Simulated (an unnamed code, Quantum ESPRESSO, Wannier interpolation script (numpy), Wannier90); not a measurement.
# Pt in the unnamed code and in Quantum ESPRESSO with Wannier90, part 2 of 2

Aim: run one cell of Pt through two programs and see how far the Hall conductivities agree.

unnamed code, and Quantum ESPRESSO with Wannier90; PBE, plane waves, spinors with spin–orbit coupling; Wannier interpolation.

So far. Step 4 (Berry-phase sums): On the meshes from coarse to fine the spin Hall component z:xy at 300 K reads 2195, 2195 and 2196 (hbar/e) S/cm. The last step changes it by under 1 %, so at the Fermi energy the sum has settled for this model. Step 5 (Self-consistent run, Quantum ESPRESSO): The run, held to time reversal, converged; its Fermi energy lies at 23.65 eV on this program's zero.

## 9. Interpolation on dense meshes

Level of this step: Wannier interpolation of PBE plane-wave DFT on spinors with spin-orbit coupling, PseudoDojo norm-conserving fully relativistic potentials; rigid bands, intrinsic parts (Wannier interpolation script (numpy)).

The same sums are made on Wannier90's model.

A script takes Wannier90's subspace and gauge as they are, with no iterations of its own, and reads the exact spin matrices. Pairs of states closer than 0.02 eV are damped in the spin and orbital sums (the key broadening serves the optics alone). Meshes are rounded to multiples of the Wannier mesh, and the results are averaged over the point group, which imposes its zeros and equalities. The key l_leaves_out drops the listed p shells from the orbital operator. 

berry.in reads:

```
seed = w
model = wannier90
reduce_mesh = true
fermi_energy = 23.64831
temperature = 300
threads = 4
electrons = 10
meshes = 42 42 42  90 90 90  138 138 138
outer_window = 13.17 64.78
frozen_window = 13.17 26.65
l_leaves_out = 2  # p shells of the metals
broadening = 0.2
```

Run with:

```bash
python berry.py berry.in
```

Output:

```text
Wannier interpolation of Berry-phase quantities

 bands 38, functions 18, k-points 216 (6 6 6), neighbours 8
 states in the outer window: 32 to 36; frozen: 10 to 12
 subspace: Omega_I = 14.1008 A^2 [...]; least singular value of the projections 1.25e-01; [...]; share on the trial orbitals 0.9939
 total spread 24.2687 A^2
   n      centre (A)                     spread (A^2)
   1    0.0000    0.0000    0.0000     1.8538
   2    0.0000    0.0000    0.0000     1.8538
   3    0.0000    0.0000    0.0000     2.0572
   4    0.0000    0.0000    0.0000     2.0572
   5    0.0000    0.0000    0.0000     2.0573
   6    0.0000    0.0000    0.0000     2.0573
[...]
sums are averaged over 96 operations of the point group (48 with time reversal)
 Fermi level of the model for 10 electrons at 300 K: 23.6713 eV (+23 meV from the typed one)
 model ready after 5 s

 anomalous Hall conductivity at the Fermi level (S/cm)
   mesh            T = 0: yz          zx          xy    |  T: yz          zx          xy       seconds   points summed
   42   42   42          0.0         0.0         0.0  |         0.0         0.0         0.0      12.4     74088
   90   90   90          0.0         0.0         0.0  |         0.0         0.0         0.0       5.5     25920
  138  138  138          0.0         0.0         0.0  |         0.0         0.0         0.0      12.4     78624
 mesh 42 42 42: spin Hall z:xy x:yz y:zx    2163.1    2163.1    2163.1; orbital    1542.3    1542.3    1542.3; Nernst   0.000   0.000   0.000
 mesh 90 90 90: spin Hall z:xy x:yz y:zx    2162.5    2162.5    2162.5; orbital    1541.4    1541.4    1541.4; Nernst   0.000   0.000   0.000
 mesh 138 138 138: spin Hall z:xy x:yz y:zx    2163.0    2163.0    2163.0; orbital    1541.9    1541.9    1541.9; Nernst   0.000   0.000   0.000
 largest part removed by the averaging on the shifted mesh 42 42 42 (noise of model and mesh): ahc 0, shc 1, ohc 1

 at the Fermi level, T = 300 K: states below 10.000, density of states 1.742 /eV a cell
[...]
plasma energies xx yy zz (eV):    7.524    7.524    7.524
[...]
spin Hall conductivity ((hbar/e) S/cm); rows current, columns field
   x         0.0        0.0        0.0
             0.0        0.0     2163.0
             0.0    -2163.0        0.0
   y         0.0        0.0    -2163.0
             0.0        0.0        0.0
          2163.0        0.0        0.0
   z         0.0     2163.0        0.0
         -2163.0        0.0        0.0
             0.0        0.0        0.0
 orbital (atom-centred) Hall conductivity ((hbar/e) S/cm); rows current, columns field
   x         0.0        0.0        0.0
             0.0        0.0     1541.9
             0.0    -1541.9        0.0
   y         0.0        0.0    -1541.9
             0.0        0.0        0.0
          1541.9        0.0        0.0
   z         0.0     1541.9        0.0
         -1541.9        0.0        0.0
             0.0        0.0        0.0
[...]
done after 36 s
```

It took 36 s on 4 threads of Arm Neoverse V1, shared host; peak memory 0.26 GiB.

Counting electrons on the dense mesh moves the Fermi energy by +23 meV from the typed one; the mesh and smearing of the self-consistent run and the miss of the model all enter. All sums of the script use the moved value.

The model follows the run's bands within 1.5 eV of the Fermi energy to 5.5 meV r.m.s. and 24 meV at worst, inside the 50 and 400 meV that were set as limits.

On the meshes from coarse to fine the spin Hall component z:xy at 300 K reads 2163, 2162 and 2163 (hbar/e) S/cm. The last step changes it by under 1 %, so at the Fermi energy the sum has settled for this model.

## 10. The two chains compared

Potentials: norm-conserving in the unnamed code, norm-conserving in Quantum ESPRESSO (the same PseudoDojo files). Cutoffs 910 and 966 eV, self-consistent meshes 9×9×9 and 9×9×9, smearing 0.05 and 0.05 eV.

| quantity | unnamed code | Quantum ESPRESSO |
| --- | --- | --- |
| spin Hall conductivity ((hbar/e) S/cm) | 2196 | 2163 |
| miss along the path near the Fermi energy, r.m.s. (eV) | 0.01282 | 0.0055 |

The runs together, line z:xy. Table of spin Hall conductivity, z:xy by shift of the Fermi energy, zero at the neutral filling; values in (hbar/e) S/cm:

| shift of the Fermi energy (eV) | unnamed code | Quantum ESPRESSO |
| --- | --- | --- |
| -1.50 | -421 | -423 |
| -1.40 | -228 | -230 |
| -1.30 | -104 | -107 |
| -1.20 | 10.6 | 6.2 |
| -1.10 | 131 | 125 |
| -1.00 | 256 | 250 |
| -0.90 | 358 | 356 |
| -0.80 | 466 | 463 |
| -0.65 | 664 | 658 |
| -0.55 | 805 | 797 |
| -0.45 | 951 | 939 |
| -0.35 | 1140 | 1115 |
| -0.25 | 1438 | 1408 |
| -0.15 | 1813 | 1780 |
| -0.05 | 2116 | 2082 |
| 0.00 | 2196 | 2163 |
| 0.05 | 2218 | 2187 |
| 0.15 | 2159 | 2135 |
| 0.25 | 2036 | 2018 |
| 0.35 | 1879 | 1866 |
| 0.45 | 1702 | 1696 |
| 0.55 | 1528 | 1528 |
| 0.65 | 1364 | 1368 |
| 0.80 | 1123 | 1149 |
| 0.90 | 980 | 990 |
| 1.00 | 872 | 880 |
| 1.10 | 791 | 797 |
| 1.20 | 728 | 732 |
| 1.30 | 675 | 677 |
| 1.40 | 629 | 629 |
| 1.50 | 589 | 588 |

## 11. By hand

The volume an atom is 15.08 Å³, and its cube root, d = 2.47 Å, serves as a length scale. One conductance quantum over that length gives (e²/h)/d = 3.874×10⁻⁵ S / 2.47×10⁻⁸ cm = 1568 S/cm. The computed 2163 (ħ/e) × S/cm is 1.38 of that. For a sample with a resistivity of 50 μΩ cm (σ = 2×10⁴ S/cm, a value assumed for the example) the spin Hall angle, θ = (2e/ħ) σ_s/σ, would be 2 × 2163/20000 = 22 %; authors who leave out the factor 2 quote half of that.

## 12. Results

| Quantity | Value |
| --- | --- |
| spin Hall conductivity, the unnamed code | 2196 (hbar/e) S/cm |
| spin Hall conductivity, Quantum ESPRESSO | 2163 (hbar/e) S/cm |

The spin Hall conductivities, 2196 and 2163, differ by 1.5 % of the larger. Along the transition series the intrinsic spin Hall conductivity tends to be negative up to about seven s and d electrons an atom and positive beyond, following the sign of L·S. This crystal has 10, and its sign follows the trend. Over the scan the two curves (z:xy) lie furthest apart at a shift of -0.05 eV (2116 against 2082), which is 1.5 % of the larger curve's peak. Both models are summed by one script on like meshes, so this tests the states and the Wannier functions, not the sum. The spin operators differ too: projected for the unnamed code, exact for Quantum ESPRESSO. postw90, at 0 K, on coarse meshes and at the typed Fermi energy (-23 meV from the one used above), gives a spin Hall component z:xy of 2105 on 42×42×42; sums at 0 K on such meshes scatter, so these are rough checks. The orbital Hall values in the logs, 1512 and 1542, use the same shells but different trial orbitals. Only the intrinsic part is computed; wherever there are carriers, scattering adds side-jump and skew parts of either sign.

[Logs and program files are shortened in this print: banners, set-up blocks, solver, clock and traceback lines can be left out without a mark of their own.]

[Logs are printed without paths, hosts, clocks, repeated set-up lines and the standing remarks that a program may print on its own settings, such as how far it seeks lower states.]

[Hosts, paths, dates, database ids (printed as entryN), source tags and the programs' standing remarks are cut or masked in the printed files.]

[Where a cell is said to come from a database of computed structures, the database is the Materials Project.]

[Lattice constants of own cells that a recipe calls measured were typed without a cited source.]

[This study's Quantum ESPRESSO runs used version 7.5.]
